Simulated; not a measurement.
## Monolayer CuS2: surface electronic structure

Wanted: the bands by layer, the work function or ionisation potential, and valence spectra of monolayer CuS2.

Calculated with an electronic-structure code; DFT, PBEsol, plane-wave PAW, default files, scalar-relativistic.

## 1. Starting point

Symmetry: Pbca, No. 61, orthorhombic system. Conventional cell: a = 5.563 Å, b = 5.664 Å, c = 7.031 Å, α = 90.00°, β = 90.00°, γ = 90.00°. Cu has 4 S at 2.32 to 2.34 Å nearest. Nearest to S lie 1 S at 2.05 Å and 2 Cu at 2.32 to 2.34 Å. Farther neighbours and most contacts between anions are not listed.

## 2. The crystal that the slab is cut from

The crystal itself, as given and without relaxation, is the reference for what the surface changes.

File input.yaml:

```yaml
crystal:
  lattice:
    - [5.563211, 0.0, 0.0]
    - [0.0, 5.664288, 0.0]
    - [0.0, 0.0, 7.031274]
  atoms:
    - { symbol: Cu, position: [0.0, 0.0, 0.0] }
    - { symbol: Cu, position: [0.5, 0.5, 0.0] }
    - { symbol: Cu, position: [0.0, 0.5, 0.5] }
    - { symbol: Cu, position: [0.5, 0.0, 0.5] }
    - { symbol: S, position: [0.389494, 0.887603, 0.926531] }
    - { symbol: S, position: [0.889494, 0.612397, 0.073469] }
    - { symbol: S, position: [0.610506, 0.387603, 0.573469] }
    - { symbol: S, position: [0.110506, 0.112397, 0.426531] }
    - { symbol: S, position: [0.889494, 0.887603, 0.573469] }
    - { symbol: S, position: [0.389494, 0.612397, 0.426531] }
    - { symbol: S, position: [0.110506, 0.387603, 0.926531] }
    - { symbol: S, position: [0.610506, 0.112397, 0.073469] }
kpoints:
  mp_grid: { grid: [4, 4, 4] }
scf:
  occupations: { method: fermi_dirac, width: 0.05 }
  n_extra_bands: 4
hamiltonian:
  xc: pbesol
  pseudopotentials: { kind: paw }
output:
  forces: true
  stress: true
```

Started as:

```console
$ dft run input.yaml --threads 4 --pin off --max-ram 12288MiB --backend cpu --events-out ev --progress --plain --runs-dir out
```

Numbers of over 12 decimals in the logs are rounded to 6 here.

Output:

```text
scf.n_extra_bands = 4 over 62 filled bands (N_el = 124.0): the run solves 66 bands
Engine: dft, aarch64-unknown-linux-gnu
Pseudopotentials: kind: paw
Pseudopotential: Cu, paw, valence charge 19, recommended cutoff 420 eV (normal), Cu.paw
Pseudopotential: S, paw, valence charge 6, recommended cutoff 420 eV (normal), S.paw
Functional definition: PBEsol
  exchange = pbesol_x
  correlation = pbesol_c
Crystal: 12 atoms, lattice volume = 221.567 Å³
Basis set: ecut = 420 eV, 4311 PW (Γ), exchange–correlation on 80×80×96 points (8 copies of the dense FFT grid, shifted against one another)
Bands: 66, of which v1, the nominal top of the filled ones, is band 62 counted from 1 (61 counted from 0)
Symmetry: 8 space group operations
Space group: Pbca (ITA 61), of the structure as read, at distance tolerance 6.1e-5 Å
k-points: 27 of 64
Non-local potential: Cu, projectors of the file, l = 0: 3, l = 1: 2, l = 2: 3, l = 3: 1
Non-local potential: S, projectors of the file, l = 0: 2, l = 1: 2, l = 2: 2
PAW form: soft (Blöchl's): semilocal exchange-correlation on the pseudo side does not see the compensation charge
PAW frozen core: Cu, regenerated for the run's functional, and the local potential with it (the file was generated under x = pbe(κ = 0.804, μ = 0.219515), c = pbe(β = 0.066725))
PAW frozen core: S, regenerated for the run's functional, and the local potential with it (the file was generated under x = pbe(κ = 0.804, μ = 0.219515), c = pbe(β = 0.066725))
PAW one-centre angular grid: Cu, 590 points (default); XC on 64 Gauss nodes
PAW one-centre angular grid: S, 110 points (default); XC on 64 Gauss nodes
Initial density: superposition of atomic densities (neutral atoms: chi_scale 0, normalization atom), corrected by the library's trained network
Initial wavefunctions: pseudopotential atomic-orbital guess
Functional: x = pbesol(κ = 0.804, μ = 0.123457), c = pbesol(β = 0.046)
SCF iter   1: F=—  HF=-33435.479202 eV  |F-HF|=—  |Δ(HF+E_count)|=         —  Δρ=7.77e-3  dr2=8.62e-2  ethr=1.77e-3  ⟨swp⟩=6.0  Hψ=7534  notcnv=0
preconditioner: auto → LDOS  [metal: Δε(μ)=0.041 eV  Ē_g=6.448 eV  σ=0.050 eV  W_gap=0.20  n_scr=56 (ndim 8)  ℏωp=23.9 eV  f_vac=0.012  D(μ)=7.64/eV (n_scr^D=60)  β→1.0]
SCF iter   2: F=—  HF=-33435.481141 eV  |F-HF|=—  |Δ(HF+E_count)|=   1.94e-3  Δρ=8.86e-3  dr2=8.74e-2  ethr=6.95e-5  ⟨swp⟩=2.0  Hψ=4025  notcnv=0
preconditioner: auto → Kerker (q_TF=auto, 2.477 Å⁻¹)  [metal: Δε(μ)=0.039 eV  Ē_g=6.474 eV  σ=0.050 eV  W_gap=0.19  n_scr=56 (ndim 8)  ℏωp=23.9 eV  f_vac=0.009  D(μ)=7.77/eV (n_scr^D=64)  β→0.5]
SCF iter   3: F=—  HF=-33435.454237 eV  |F-HF|=—  |Δ(HF+E_count)|=   2.69e-2  Δρ=3.15e-3  dr2=1.51e-2  ethr=6.95e-5  ⟨swp⟩=2.0  Hψ=3561  notcnv=0
SCF iter   4: F=—  HF=-33435.452284 eV  |F-HF|=—  |Δ(HF+E_count)|=   1.95e-3  Δρ=1.06e-3  dr2=2.73e-3  ethr=1.22e-5  ⟨swp⟩=2.0  Hψ=2284  notcnv=0
SCF iter   5: F=—  HF=-33435.452130 eV  |F-HF|=—  |Δ(HF+E_count)|=   1.53e-4  Δρ=1.89e-4  dr2=1.72e-4  ethr=2.20e-6  ⟨swp⟩=2.2  Hψ=2938  notcnv=0
SCF iter   6: F=—  HF=-33435.452154 eV  |F-HF|=—  |Δ(HF+E_count)|=   2.34e-5  Δρ=1.20e-4  dr2=2.49e-5  ethr=1.38e-7  ⟨swp⟩=2.0  Hψ=2502  notcnv=0
SCF iter   7: F=—  HF=-33435.451679 eV  |F-HF|=—  |Δ(HF+E_count)|=   4.75e-4  Δρ=1.76e-5  dr2=1.16e-6  ethr=2.01e-8  ⟨swp⟩=2.8  Hψ=3180  notcnv=0
SCF iter   8: F=-33435.451679 eV  HF=-33435.451679 eV  |F-HF|=4.36e-8  |Δ(HF+E_count)|=   5.16e-7  Δρ=6.07e-6  dr2=9.56e-8  ethr=8.06e-11  ⟨swp⟩=3.0  Hψ=7635  notcnv=0
SCF 1 converged in 8 iterations: F = -33435.451679 eV  dr2 = 9.56e-8
  greatest PAW one-centre occupation: 1.000 electrons in one spin orbital (limit 2), on the Cu atom at site 3 (counted from 0), in its partial waves of l = 0
SCF converged after 8 iterations
Free energy (F): -33435.451679 eV
Harris-Foulkes:  -33435.451679 eV  (|F-HF|=4.36e-8)
Internal energy: -33435.387360 eV  (E = F + TS)
E sigma→0 (E₀):  -33435.419520 eV
Entropy (-TS):   -0.064319 eV (-5.360 meV/atom)
Fermi energy:    7.735384 eV
--- Per-component energies (eV) ---
  E_band       = -2082.383924
  E_kinetic    = 2042.370467
  E_local      = -24200.803263  (includes V_loc(G=0)·N_el)
  E_nonlocal   = 1809.952458
  E_hartree    = 10634.912021
  E_xc         = -1116.267064
  E_vxc        = -1149.010140  (∫ρ·V_xc dr)
  E_paw        = -11187.937623  (= ΣΔE_a)
  E_vpaw       = -1854.715274  (= ΣTr[D̂ρ^β])
  E_aug_tail   = 0.001081  (compensation charges beyond the density's cutoff)
  E_ewald      = -11418.935839
  E_core_change = 1.320403  (= ΣΔE_core)
  E_smearing   = -0.064319  (= −TS)
  E_closure    = 0.000000  (closes the sum)
  Σ components = -33435.451679   (vs F -33435.451679, Δ=0.00e0)
--- Forces (eV/Å), atoms counted from 1 ---
  atom   1  Cu     0.00000000    -0.00000000    -0.00000000
  atom   2  Cu    -0.00000000     0.00000000     0.00000000
  atom   3  Cu     0.00000000     0.00000000     0.00000000
  atom   4  Cu     0.00000000    -0.00000000     0.00000000
  atom   5  S     -0.11685143    -0.07792316    -0.04676819
  atom   6  S     -0.11685143     0.07792316     0.04676819
  atom   7  S      0.11685143    -0.07792316     0.04676819
  atom   8  S      0.11685143     0.07792316    -0.04676819
  atom   9  S     -0.11685143    -0.07792316     0.04676819
  atom  10  S     -0.11685143     0.07792316    -0.04676819
  atom  11  S      0.11685143    -0.07792316    -0.04676819
  atom  12  S      0.11685143     0.07792316     0.04676819
  max |Σ_I F_I| component: 1.39e-17 eV/Å
--- Stress (GPa, compression-positive) ---
       -4.322531       0.000000       0.000000
        0.000000      -4.274613       0.000000
        0.000000       0.000000      -3.758448
  P = ⅓ Tr σ = -4.1185 GPa (-41.185 kbar)
```

The job ended after 7.7 s (4 threads of Arm Neoverse V1, shared host; peak memory 0.83 GiB; 30 s of CPU time).

Numbers from this step:

```
free energy             : -33435.4517 eV
energy at zero smearing : -33435.4195 eV
smearing term TS        : 0.06432 eV
Fermi energy            : 7.735 eV
symmetry operations     : 8
pressure                : -4.119 GPa
```

At this lattice the functional leaves a pressure of -4.1 GPa, which narrows the bands against the functional's own equilibrium.

The run ends at a pressure of -4.12 GPa, with forces up to 0.15 eV/Å.

## 3. Relaxation

System of this step: CuS2. The cell holds 6 atoms: 4 S and 2 Cu. Cell: a = 5.563 Å, b = 5.664 Å, c = 16.033 Å, α = 90.0°, β = 90.0°, γ = 90.0°. It derives from CuS2. How the cell was made: sheets cut from a layered crystal; 1 sheet. Regions: L1, 2 atoms (2 S); L2, 2 atoms (2 Cu); L3, 2 atoms (2 S). Vacuum lies along c.

Levels and vacuum steps follow bond lengths, so the atoms are relaxed first. A dispersion term is on.

File input.yaml:

```yaml
crystal:
  lattice:
    - [5.563211, 0.0, 0.0]
    - [0.0, 5.664288, 0.0]
    - [0.0, 0.0, 16.033161339]
  atoms:
    - { symbol: S, position: [0.610506, 0.387603, 0.532219514] }
    - { symbol: S, position: [0.889494, 0.887603, 0.532219514] }
    - { symbol: Cu, position: [0.0, 0.5, 0.5] }
    - { symbol: Cu, position: [0.5, 0.0, 0.5] }
    - { symbol: S, position: [0.110506, 0.112397, 0.467780486] }
    - { symbol: S, position: [0.389494, 0.612397, 0.467780486] }
kpoints:
  mp_grid: { grid: [6, 6, 1] }
scf:
  occupations: { method: fermi_dirac, width: 0.05 }
  n_extra_bands: 8
hamiltonian:
  xc: pbesol
  pseudopotentials: { kind: paw }
  dispersion: d3bj
output:
  forces: true
  write_potential: true
  volumetric_format: []
relax:
  f_tol: 0.03
  max_steps: 45
  cell: { fix: [c, alpha, beta] }
```

Output:

```text
[...]
Crystal: 6 atoms, lattice volume = 505.231 Å³
Basis set: ecut = 420 eV, 9889 PW (Γ), exchange–correlation on 80×80×216 points (8 copies of the dense FFT grid, shifted against one another)
Bands: 39, of which v1, the nominal top of the filled ones, is band 31 counted from 1 (30 counted from 0)
Symmetry: 4 space group operations
[...]
k-points: 16 of 36
[...]
SCF iter   1: F=—  HF=-16717.734865 eV  |F-HF|=—  |Δ(HF+E_count)|=         —  Δρ=3.15e-3  dr2=2.49e-2  ethr=1.77e-3  ⟨swp⟩=8.3  Hψ=3115  notcnv=0  defer=7
[...]
SCF iter   9: F=-16717.732047 eV  HF=-16717.732047 eV  |F-HF|=2.25e-7  |Δ(HF+E_count)|=   4.68e-7  Δρ=3.33e-6  dr2=4.70e-8  ethr=1.61e-10  ⟨swp⟩=7.9  Hψ=4456  notcnv=0
SCF 1 converged in 9 iterations: F = -16717.732047 eV  dr2 = 4.70e-8
[...]
relax step   1: F+E_penalty+E_count = -16717.73204701 eV  Δ(F+E_penalty+E_count) = +0.000e0 eV  max|allowed force component| = 3.410e-1 eV/Å  Δτ_max = 0.0000 Å  P = -1.000 GPa  Ω = 505.231 Å³  fix = [c, alpha, beta]  reactions: c -0.143 GPa; alpha +0.224 GPa/rad  (9 SCF iters, dr2 threshold 1.00e-7 eV, accepted)
Crystal: 6 atoms, lattice volume = 493.341 Å³
Basis set: ecut = 420 eV, 9633 PW (Γ), exchange–correlation on 80×80×216 points (8 copies of the dense FFT grid, shifted against one another)
[...]
iter 1 solved again at ethr=8.80e-5 eV; its pass at ethr=3.10e-3 eV (dr2=5.45e-2 eV) is discarded
[...]
SCF iter   8: F=-16717.844624 eV  HF=-16717.844624 eV  |F-HF|=1.19e-7  |Δ(HF+E_count)|=   1.81e-6  Δρ=2.54e-6  dr2=3.34e-8  ethr=9.68e-10  ⟨swp⟩=10.0  Hψ=4789  notcnv=0
SCF 2 converged in 8 iterations: F = -16717.844624 eV  dr2 = 3.34e-8
relax step   2: F+E_penalty+E_count = -16717.84462363 eV  Δ(F+E_penalty+E_count) = -1.126e-1 eV  max|allowed force component| = 2.303e-1 eV/Å  Δτ_max = 0.0194 Å  P = -0.534 GPa  Ω = 493.341 Å³  energy of the carried Pulay correction = +5.043e-4 eV  fix = [c, alpha, beta]  reactions: c -0.071 GPa; alpha +0.152 GPa/rad  (8 SCF iters, dr2 threshold 6.00e-7 eV, accepted)
Crystal: 6 atoms, lattice volume = 479.791 Å³
Basis set: ecut = 420 eV, 9361 PW (Γ), exchange–correlation on 80×80×216 points (8 copies of the dense FFT grid, shifted against one another)
[...]
SCF iter   8: F=-16717.894206 eV  HF=-16717.894206 eV  |F-HF|=3.32e-7  |Δ(HF+E_count)|=   3.79e-6  Δρ=2.63e-6  dr2=3.93e-8  ethr=9.68e-10  ⟨swp⟩=10.9  Hψ=4926  notcnv=0
SCF 3 converged in 8 iterations: F = -16717.894206 eV  dr2 = 3.93e-8
relax step   3: F+E_penalty+E_count = -16717.89420598 eV  Δ(F+E_penalty+E_count) = -4.958e-2 eV  max|allowed force component| = 4.411e-2 eV/Å  Δτ_max = 0.0350 Å  P = +0.162 GPa  Ω = 479.791 Å³  energy of the carried Pulay correction = +1.094e-3 eV  fix = [c, alpha, beta]  reactions: c -0.003 GPa; alpha +0.029 GPa/rad  (8 SCF iters, dr2 threshold 6.00e-7 eV, accepted)
[...]
relax step   4: F+E_penalty+E_count = -16717.90082401 eV  Δ(F+E_penalty+E_count) = -6.618e-3 eV  max|allowed force component| = 7.618e-2 eV/Å  Δτ_max = 0.0428 Å  P = -0.007 GPa  Ω = 487.143 Å³  energy of the carried Pulay correction = +7.721e-4 eV  fix = [c, alpha, beta]  reactions: c -0.018 GPa; alpha -0.045 GPa/rad  (8 SCF iters, dr2 threshold 1.99e-7 eV, accepted)
[...]
relax step   5: F+E_penalty+E_count = -16717.90227188 eV  Δ(F+E_penalty+E_count) = -1.448e-3 eV  max|allowed force component| = 3.021e-3 eV/Å  Δτ_max = 0.0091 Å  P = +0.001 GPa  Ω = 488.299 Å³  energy of the carried Pulay correction = +7.219e-4 eV  fix = [c, alpha, beta]  reactions: c -0.002 GPa; alpha -0.000 GPa/rad  (7 SCF iters, dr2 threshold 3.63e-7 eV, accepted)
[...]
SCF iter   1: F=—  HF=-16717.901328 eV  |F-HF|=—  |Δ(HF+E_count)|=         —  Δρ=2.48e-5  dr2=3.78e-7  ethr=1.84e-6  ⟨swp⟩=3.1  Hψ=4770  notcnv=0
eigensolver tolerance schedule: the retry pair's looser diagonalisation over-reported the residual by 3022.05 of it (diagonalisation noise at an unbounded share of the residual, at the tolerance the schedule requests for it); recorded, not acted on — ethr = c·dr2/N_el stays at c = 1.0e-1
[...]
SCF iter   2: F=—  HF=-16717.901431 eV  |F-HF|=—  |Δ(HF+E_count)|=   1.03e-4  Δρ=6.33e-5  dr2=1.25e-5  ethr=6.09e-10  ⟨swp⟩=3.5  Hψ=1486  notcnv=0
[...]
SCF iter   8: F=-16717.901429 eV  HF=-16717.901429 eV  |F-HF|=1.52e-9  |Δ(HF+E_count)|=   2.86e-9  Δρ=5.38e-8  dr2=1.57e-11  ethr=1.00e-12  ⟨swp⟩=11.8  Hψ=3806  notcnv=0
SCF 6 converged in 8 iterations: F = -16717.901429 eV  dr2 = 1.57e-11
relax step   6: F+E_penalty+E_count = -16717.90142859 eV  Δ(F+E_penalty+E_count) = +8.433e-4 eV  max|allowed force component| = 2.922e-3 eV/Å  Δτ_max = 0.0000 Å  P = +0.001 GPa  Ω = 488.299 Å³  fix = [c, alpha, beta]  reactions: c -0.003 GPa; alpha -0.001 GPa/rad  stress off target by 2.00e-2 GPa on what of the cell is left free  SCF on the basis re-selected at this cell (its energy is not comparable with the rows above)  (8 SCF iters)
basis re-selected at this cell: Δ(F+E_penalty+E_count) = +8.433e-4 eV, ΔP = +0.001 GPa vs the last step (what re-selecting the basis moved, of the pressure what is left beyond the Pulay correction that the steps carried, after the strain that the cell walked since its last selection, with what the two solves' SCF thresholds leave and, on support functions, any second-order correction that the steps lacked; it is no m [...]
SCF converged after 8 iterations
Free energy (F): -16717.901429 eV
[...]
Internal energy: -16717.851749 eV  (E = F + TS)
E sigma→0 (E₀):  -16717.876589 eV
Entropy (-TS):   -0.049679 eV (-8.280 meV/atom)
Fermi energy:    -1.995019 eV
[...]
--- Forces (eV/Å), atoms counted from 1 ---
  atom   1  S     -0.00292195     0.00114595     0.00076164
  atom   2  S      0.00292195     0.00114595     0.00076164
  atom   3  Cu     0.00000000     0.00000000     0.00000000
  atom   4  Cu     0.00000000     0.00000000     0.00000000
  atom   5  S     -0.00292195    -0.00114595    -0.00076164
  atom   6  S      0.00292195    -0.00114595    -0.00076164
  max |Σ_I F_I| component: 0.00e0 eV/Å
--- Stress (GPa, compression-positive) ---
        0.019983       0.000000       0.000000
        0.000000      -0.013116       0.000661
        0.000000       0.000661      -0.003415
  P = ⅓ Tr σ = 0.0012 GPa (0.012 kbar)
--- Band table (eV; the first three rows and the last of 16) ---
  k-point 0: bands = [... 27 lower, -4.5615, -3.9558, -2.9816, -1.9218, -0.2183, 0.4958, 0.5457, 1.6450, ... 4 higher]
  k-point 1: bands = [... 27 lower, -4.5655, -3.9326, -2.9936, -1.9958, -0.7974, 0.3257, 0.5162, 1.7468, ... 4 higher]
  k-point 2: bands = [... 27 lower, -4.5901, -3.7337, -2.9653, -2.0642, -1.7161, 0.0080, 0.2156, 1.7132, ... 4 higher]
  k-point 15: bands = [... 27 lower, -4.5651, -3.3435, -3.3435, -3.0746, -3.0746, 1.0739, 1.0739, 1.8024, ... 4 higher]
--- Relaxed structure (5 steps of the walk, 5 accepted, 1 SCFs on fresh bases) ---
  F+E_penalty+E_count = -16717.90142859 eV   max|allowed force component| = 2.922e-3 eV/Å   (the final SCF, on the basis selected at the relaxed cell)
  cell:  # Å, volume = 488.2987 Å³
    - [5.473342, 0.0, 0.0]
    - [0.0, 5.564342, 0]
    - [0.0, 0, 16.033161339]
  atoms:
    - { symbol: S, position: [0.617816, 0.379216, 0.527567] }
    - { symbol: S, position: [0.882184, 0.879216, 0.527567] }
    - { symbol: Cu, position: [0.0, 0.5, 0.5] }
    - { symbol: Cu, position: [0.5, 0, 0.5] }
    - { symbol: S, position: [0.117816, 0.120784, 0.472433] }
    - { symbol: S, position: [0.382184, 0.620784, 0.472433] }
```

Run time: 35 s. Hardware: 4 threads; peak memory 1 GiB.

The steps of the relaxation:

```tsv
step	energy less that of the first step (eV)	largest force component (eV/Å)	pressure (GPa)	volume (Å³)
1	0.0000	0.3410	-1.00	505.23
2	-0.1126	0.2303	-0.53	493.34
3	-0.1622	0.0441	0.16	479.79
4	-0.1688	0.0762	-0.01	487.14
5	-0.1702	0.0030	0.00	488.30
6*	-0.1694	0.0029	0.00	488.30
```

Relaxation steps marked * repeat the geometry before them on a plane-wave basis chosen anew for their cell, so energy and pressure can jump there.

The run keeps the 4 symmetry operations that it works with, so distortions that break them were not tested.

```tsv
cell as run	before	after	change
a (Å)	5.563	5.473	-1.6 %
b (Å)	5.664	5.564	-1.8 %
```

The atoms that moved most (Å, along periodic axes as changes of fractional coordinates times the final cell, across vacuum about the mean position):

```tsv
atom	dx	dy	dz	length
S6	-0.040	0.047	0.075	0.097
S5	0.040	0.047	0.075	0.097
S1	0.040	-0.047	-0.075	0.097
S2	-0.040	-0.047	-0.075	0.097
```

The relaxed structure:

```cif
data_structure
_symmetry_space_group_name_H-M 'P 1'
_symmetry_Int_Tables_number 1
_cell_length_a 5.4733
_cell_length_b 5.5643
_cell_length_c 16.0332
_cell_angle_alpha 90.000
_cell_angle_beta 90.000
_cell_angle_gamma 90.000
_cell_volume 488.30
loop_
_atom_site_label
_atom_site_type_symbol
_atom_site_fract_x
_atom_site_fract_y
_atom_site_fract_z
_atom_site_occupancy
S1 S 0.61782 0.37922 0.52757 1
S2 S 0.88218 0.87922 0.52757 1
Cu3 Cu 0.00000 0.50000 0.50000 1
Cu4 Cu 0.50000 0.00000 0.50000 1
S5 S 0.11782 0.12078 0.47243 1
S6 S 0.38218 0.62078 0.47243 1
```

Numbers from this step:

| Quantity | Value |
| --- | --- |
| free energy | -16717.9014 eV |
| energy at zero smearing | -16717.8766 eV |
| smearing term TS | 0.04968 eV |
| Fermi energy | -1.995 eV |
| symmetry operations | 4 |
| pressure | 0.001151 GPa |
| work function, upper face | 4.908 eV |
| work function, lower face | 4.908 eV |

The relaxation ends with a largest force component of 0.0029 eV/Å.

(Part 1 of 3 ends here.)

[Logs are printed without paths, hosts, clocks, repeated set-up lines and the standing remarks that a program may print on its own settings, such as how far it seeks lower states.]

[Hosts, paths, dates, database ids (printed as entryN), source tags and the programs' standing remarks are cut or masked in the printed files.]

[Maps of the electrostatic potential energy from the program leave out the sawtooth potential of an applied field or a dipole correction, so their vacuum need not be flat; work functions include it.]
